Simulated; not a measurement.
# The (100) face of LiPd (12-atom slab): surface electronic structure, part 3 of 3

Wanted: the bands by layer, the work function or ionisation potential, and valence spectra of the (100) face of LiPd (12-atom slab).

DFT, PBEsol, plane-wave PAW, default files, scalar-relativistic (the session's first sound run).

So far, work function, upper face (eV): step 3 (relaxation) 4.62.

## Step 4: Bands by layer (continued)

Regions along c: top from 16.9 to 23.5 Å, middle from 10.7 to 15.8 Å, bottom from 3.0 to 9.8 Å. The top region's edge passes close to a layer, so the weights are only a guide.

States with weight above 0.08 nearest the zero at X of the zone, within the window kept, -5.8 to 3.0 eV (levels that the program groups as degenerate share a row):

```tsv
E (eV)	weight, total	weight, top	weight, middle	weight, bottom
-1.47	1.00	0.28	0.40	0.14
-1.27	1.00	0.84	0.12	0.00
-1.07	1.00	0.31	0.22	0.31
-1.05	1.00	0.32	0.23	0.25
-0.20	1.00	0.26	0.39	0.23
-0.15	1.00	0.36	0.39	0.14
1.05	1.00	0.04	0.39	0.48
1.23	1.00	0.12	0.42	0.22
1.44	1.00	0.03	0.42	0.20
1.51	1.00	0.13	0.68	0.04
```

The largest force component on a free atom is 0.034 eV/Å, a little over the usual target of 0.03 eV/Å. At the Fermi level the DOS is 3.56 states/eV a cell, and on the broadened curves Pd 4d holds 61 % of the total there.

## Step 5: With spin–orbit coupling

This step: DFT, PBEsol, plane-wave PAW, default files, with spin-orbit coupling.

Spin–orbit coupling splits and shifts levels of heavy atoms, so the bands are solved again with spinors.

input.yaml reads:

```yaml
crystal:
  lattice:
    - [2.7673, 0.0, 0.0]
    - [0.0, 4.1306, 0.0]
    - [0.0, 0.0, 26.7816111994]
  atoms:
    - { symbol: Pd, position: [0.260204862, 0.5, 0.7275795163] }
    - { symbol: Li, position: [0.760204862, 0.0, 0.7153357884] }
    - { symbol: Pd, position: [0.760204862, 0.5, 0.6426192329] }
    - { symbol: Li, position: [0.260204862, 0.0, 0.6213918332] }
    - { symbol: Pd, position: [0.260204862, 0.5, 0.5563968712] }
    - { symbol: Li, position: [0.760204862, 0.0, 0.5303439145] }
    - { symbol: Pd, position: [0.760204862, 0.5, 0.4686718225] }
    - { symbol: Li, position: [0.260204862, 0.0, 0.440343343] }
    - { symbol: Pd, position: [0.260204862, 0.5, 0.380686685] }
    - { symbol: Li, position: [0.760204862, 0.0, 0.350858357] }
    - { symbol: Pd, position: [0.760204862, 0.5, 0.2912017] }
    - { symbol: Li, position: [0.260204862, 0.0, 0.261373371] }
kpoints:
  mp_grid: { grid: [14, 10, 1] }
  band_path:
    path:
      - [0.5, 0.0, 0.0]
      - [0.0, 0.0, 0.0]
      - [0.0, 0.5, 0.0]
      - [0.5, 0.5, 0.0]
      - [0.5, 0.0, 0.0]
    npoints: 15
scf:
  occupations: { method: fermi_dirac, width: 0.05 }
  n_extra_bands: 22
hamiltonian:
  xc: pbesol
  pseudopotentials: { kind: paw_fr }
output:
  forces: true
  write_potential: true
  volumetric_format: []
  fatbands: true
efield:
  axis: 3
  dipole_correction: true
magnetization:
  noncollinear: true
  spin_orbit: true
```

Command:

```
dft run input.yaml --threads 4 --pin off --max-ram 14336MiB --backend cpu --events-out ev --progress --plain --runs-dir out
```

Numbers of over 12 decimals in the logs are rounded to 6 here.

Output:

```text
[...]
non-collinear run that drives no moment, with spin-orbit: no starting moment large enough to seed its density (crystal.atoms[].spin), no starting occupations that ask for one, no magnetisation constraint and no magnetic field, so the semilocal B_xc is pinned to zero
Crystal: 12 atoms, lattice volume = 306.130 Å³
Basis set: ecut = 420 eV, 6041 PW (Γ), exchange–correlation on 40×60×360 points (8 copies of the dense FFT grid, shifted against one another)
Bands: 148, of which v1, the nominal top of the filled ones, is band 126 counted from 1 (125 counted from 0)
Symmetry: 4 space group operations + 4 with time reversal
[...]
k-points: 48 of 140
Projection manifold: j_resolved (fully-relativistic pseudo-atomic orbitals)
[...]
SCF iter   1: F=—  HF=-42688.850548 eV  |F-HF|=—  |Δ(HF+E_count)|=         —  Δρ=1.48e-1  dr2=1.15e2  dr2_m=0.00e0 (ungated)  ethr=3.10e-3  |M|=0.00e0 ∫|m|=0.00e0 μB  |m|>n=0.0e0 m-floor=0.0e0 τ_xc=0.0e0  β_m=1.00  p=0.000 e·Å  D=6.08e-7 V/Å  ΔV_dip=-0.00 eV  dr2_dipole=1.63e1  V_vac-E_F(+/−)=4.90/4.90 eV  ⟨swp⟩=11.6  Hψ=42592  notcnv=0  defer=142
[...]
spin=Noncollinear: LDOS preconditioning applied to the charge; magnetization (m_x, m_y, m_z) channels mix plain (no charge-response kernel on spin).
SCF iter   2: F=—  HF=-42688.713463 eV  |F-HF|=—  |Δ(HF+E_count)|=   1.37e-1  Δρ=1.54e-1  dr2=6.79e1  dr2_m=0.00e0 (ungated)  ethr=3.10e-3  |M|=0.00e0 ∫|m|=0.00e0 μB  |m|>n=0.0e0 m-floor=0.0e0 τ_xc=0.0e0  β_m=0.61  p=-0.008 e·Å  D=-4.60e-3 V/Å  ΔV_dip=0.12 eV  dr2_dipole=1.66e0  V_vac-E_F(+/−)=4.23/4.10 eV  ⟨swp⟩=4.5  Hψ=19801  notcnv=0  defer=341
[...]
SCF iter  13: F=-42672.953603 eV  HF=-42672.953603 eV  |F-HF|=1.90e-8  |Δ(HF+E_count)|=   9.27e-8  Δρ=1.62e-6  dr2=9.61e-9  dr2_m=0.00e0 (ungated)  ethr=7.94e-11  |M|=0.00e0 ∫|m|=0.00e0 μB  |m|>n=0.0e0 m-floor=0.0e0 τ_xc=0.0e0  p=-0.063 e·Å  D=-3.71e-2 V/Å  ΔV_dip=0.99 eV  dr2_dipole=1.23e-10  V_vac-E_F(+/−)=4.65/3.66 eV  ⟨swp⟩=20.8  Hψ=55731  notcnv=0
SCF 1 converged in 13 iterations: F = -42672.953603 eV  dr2 = 9.61e-9
[...]
SCF converged after 13 iterations
Magnetization: |M| = 0.0000 μB,  M = (+0.0000, +0.0000, +0.0000) μB
Absolute magnetization: 0.0000 μB (∫|m|)
  site 0: m = (+0.0000, +0.0000, +0.0000) μB, |m| = 0.0000 μB  (R = 1.03 Å)
  site 1: m = (+0.0000, +0.0000, +0.0000) μB, |m| = 0.0000 μB  (R = 1.03 Å)
  site 2: m = (+0.0000, +0.0000, +0.0000) μB, |m| = 0.0000 μB  (R = 1.05 Å)
  site 3: m = (+0.0000, +0.0000, +0.0000) μB, |m| = 0.0000 μB  (R = 1.05 Å)
  site 4: m = (+0.0000, +0.0000, +0.0000) μB, |m| = 0.0000 μB  (R = 1.07 Å)
  site 5: m = (+0.0000, +0.0000, +0.0000) μB, |m| = 0.0000 μB  (R = 1.07 Å)
  site 6: m = (+0.0000, +0.0000, +0.0000) μB, |m| = 0.0000 μB  (R = 1.07 Å)
  site 7: m = (+0.0000, +0.0000, +0.0000) μB, |m| = 0.0000 μB  (R = 1.07 Å)
  site 8: m = (+0.0000, +0.0000, +0.0000) μB, |m| = 0.0000 μB  (R = 1.08 Å)
  site 9: m = (+0.0000, +0.0000, +0.0000) μB, |m| = 0.0000 μB  (R = 1.08 Å)
  site 10: m = (+0.0000, +0.0000, +0.0000) μB, |m| = 0.0000 μB  (R = 1.08 Å)
  site 11: m = (+0.0000, +0.0000, +0.0000) μB, |m| = 0.0000 μB  (R = 1.08 Å)
Free energy (F): -42672.953603 eV
[...]
Internal energy: -42672.925012 eV  (E = F + TS)
E sigma→0 (E₀):  -42672.939308 eV
Entropy (-TS):   -0.028592 eV (-2.383 meV/atom)
Fermi energy:    4.418491 eV
Dipole field:    D = -0.037063 V/Å  (p = -0.062702 e·Å, saw-weighted, corrected)
Work function:   Φ+ = 4.6483 eV   Φ− = 3.6557 eV
[...]
--- Forces (eV/Å), atoms counted from 1 ---
  atom   1  Pd     0.00000000    -0.00000000    -0.04008767
  atom   2  Li     0.00000000     0.00000000     0.00162002
  atom   3  Pd     0.00000000    -0.00000000    -0.00414153
  atom   4  Li     0.00000000     0.00000000     0.01502799
  atom   5  Pd     0.00000000    -0.00000000    -0.01113898
  atom   6  Li     0.00000000     0.00000000     0.00709161
  atom   7  Pd     0.00000000     0.00000000     0.01095835
  atom   8  Li     0.00000000     0.00000000     0.02654139
  atom   9  Pd     0.00000000    -0.00000000    -0.17567904
  atom  10  Li     0.00000000    -0.00000000    -0.02198435
  atom  11  Pd     0.00000000     0.00000000     0.46943159
  atom  12  Li     0.00000000    -0.00000000    -0.27760864
  max |Σ_I F_I| component: 3.07e-5 eV/Å
--- Band table (eV; the first three rows and the last of 48) ---
  k-point 0: bands = [... 122 lower, 3.5687, 3.5687, 3.6240, 3.6240, 4.1711, 4.1711, 4.4939, 4.4939, ... 18 higher]
  k-point 1: bands = [... 122 lower, 3.5762, 3.5832, 3.6199, 3.6213, 4.1713, 4.1746, 4.5063, 4.5101, ... 18 higher]
  k-point 2: bands = [... 122 lower, 3.5989, 3.6056, 3.6888, 3.6916, 4.1763, 4.1803, 4.5164, 4.5217, ... 18 higher]
  k-point 47: bands = [... 122 lower, 5.9517, 5.9517, 6.0644, 6.0644, 6.2325, 6.2325, 6.3055, 6.3055, ... 18 higher]
```

Wall time 12 min (4 threads of Arm Neoverse V2, shared host); peak memory 4.9 GiB.

Numbers from this step:

- free energy: -42672.9536 eV
- energy at zero smearing: -42672.9393 eV
- smearing term TS: 0.02859 eV
- Fermi energy: 4.418 eV
- work function, lower face: 3.656 eV

The electronic bands at the labelled points (eV, zero at the Fermi level; # counts the bands kept):

```tsv
point	#59	#60	#61	#62	#63	#64	#65	#66
X	1.22	1.22	1.43	1.43	1.51	1.51	1.76	1.76
0.47 of the way	-1.05	-1.02	-0.68	-0.68	0.19	0.20	1.23	1.24
Γ	-0.85	-0.85	-0.79	-0.79	-0.25	-0.25	0.07	0.07
0.47 of the way	-0.82	-0.82	-0.68	-0.68	-0.24	-0.24	0.10	0.10
Y	-0.91	-0.91	-0.82	-0.82	-0.51	-0.51	-0.28	-0.28
0.47 of the way	-1.10	-1.08	-0.55	-0.52	0.05	0.08	0.28	0.30
S	1.53	1.53	1.65	1.65	1.81	1.81	1.89	1.89
0.47 of the way	1.41	1.43	1.61	1.61	1.66	1.67	1.86	1.87
X	1.22	1.22	1.43	1.43	1.51	1.51	1.76	1.76
```

Of the projections kept (layer 1, layer 2, layer 3, middle, remaining atoms, not projected), the largest for each band there; the rest of the weight can lie on other orbitals:

```tsv
point	#59	#60	#61	#62	#63	#64	#65	#66
X	remaining atoms 0.41	remaining atoms 0.41	middle 0.45	middle 0.45	middle 0.60	middle 0.60	remaining atoms 0.56	remaining atoms 0.56
Γ	remaining atoms 0.37	remaining atoms 0.37	layer 1 0.59	layer 1 0.59	remaining atoms 0.55	remaining atoms 0.55	middle 0.34	middle 0.34
Y	layer 1 0.62	layer 1 0.62	middle 0.34	middle 0.34	remaining atoms 0.46	remaining atoms 0.46	remaining atoms 0.50	remaining atoms 0.50
S	not projected 0.86	not projected 0.86	not projected 0.74	not projected 0.74	not projected 0.65	not projected 0.65	not projected 0.55	not projected 0.55
X	remaining atoms 0.41	remaining atoms 0.41	middle 0.45	middle 0.45	middle 0.60	middle 0.60	remaining atoms 0.56	remaining atoms 0.56
```

The two runs compared:

```tsv
quantity	this run	base run	difference
work function, upper face (eV)	4.6482	4.6481	1.0e-4
work function, lower face (eV)	3.6559	3.6525	0.00340
```

Of the bands kept, 12 cross the Fermi level on this path (spinor bands, one electron each).

## Step 6: Summary of results

```
work function                                                                 : 4.65 eV (other face 3.65 eV)
Pd 4d centre of the filled part above −10 eV, from the plotted curve, middle  : -2.58 eV
Pd 4d centre of the filled part above −10 eV, from the plotted curve, layer 1 : -2.05 eV
Pd 4d centre of the filled part above −10 eV, from the plotted curve, layer 3 : -2.56 eV
```

What this shows: The Fermi level of the (100) face of LiPd (12-atom slab) lies 4.65 eV (other face 3.65 eV) below the vacuum. Only the strongest levels a point were stored, too few to count surface states. With spin-orbit coupling on, the work function stays within 0.02 eV. The slab's own atoms span 12.5 Å, so bulk bands appear as a few quantum-well levels, and states of the two faces can mix. The program warns of density or levels in the vacuum in some of these runs, so vacuum levels and energy differences can be a little off.

[Logs are printed without paths, hosts, clocks, repeated set-up lines and the standing remarks that a program may print on its own settings, such as how far it seeks lower states.]

[Hosts, paths, dates, database ids (printed as entryN), source tags and the programs' standing remarks are cut or masked in the printed files.]

[Maps of the electrostatic potential energy from the program leave out the sawtooth potential of an applied field or a dipole correction, so their vacuum need not be flat; work functions include it.]
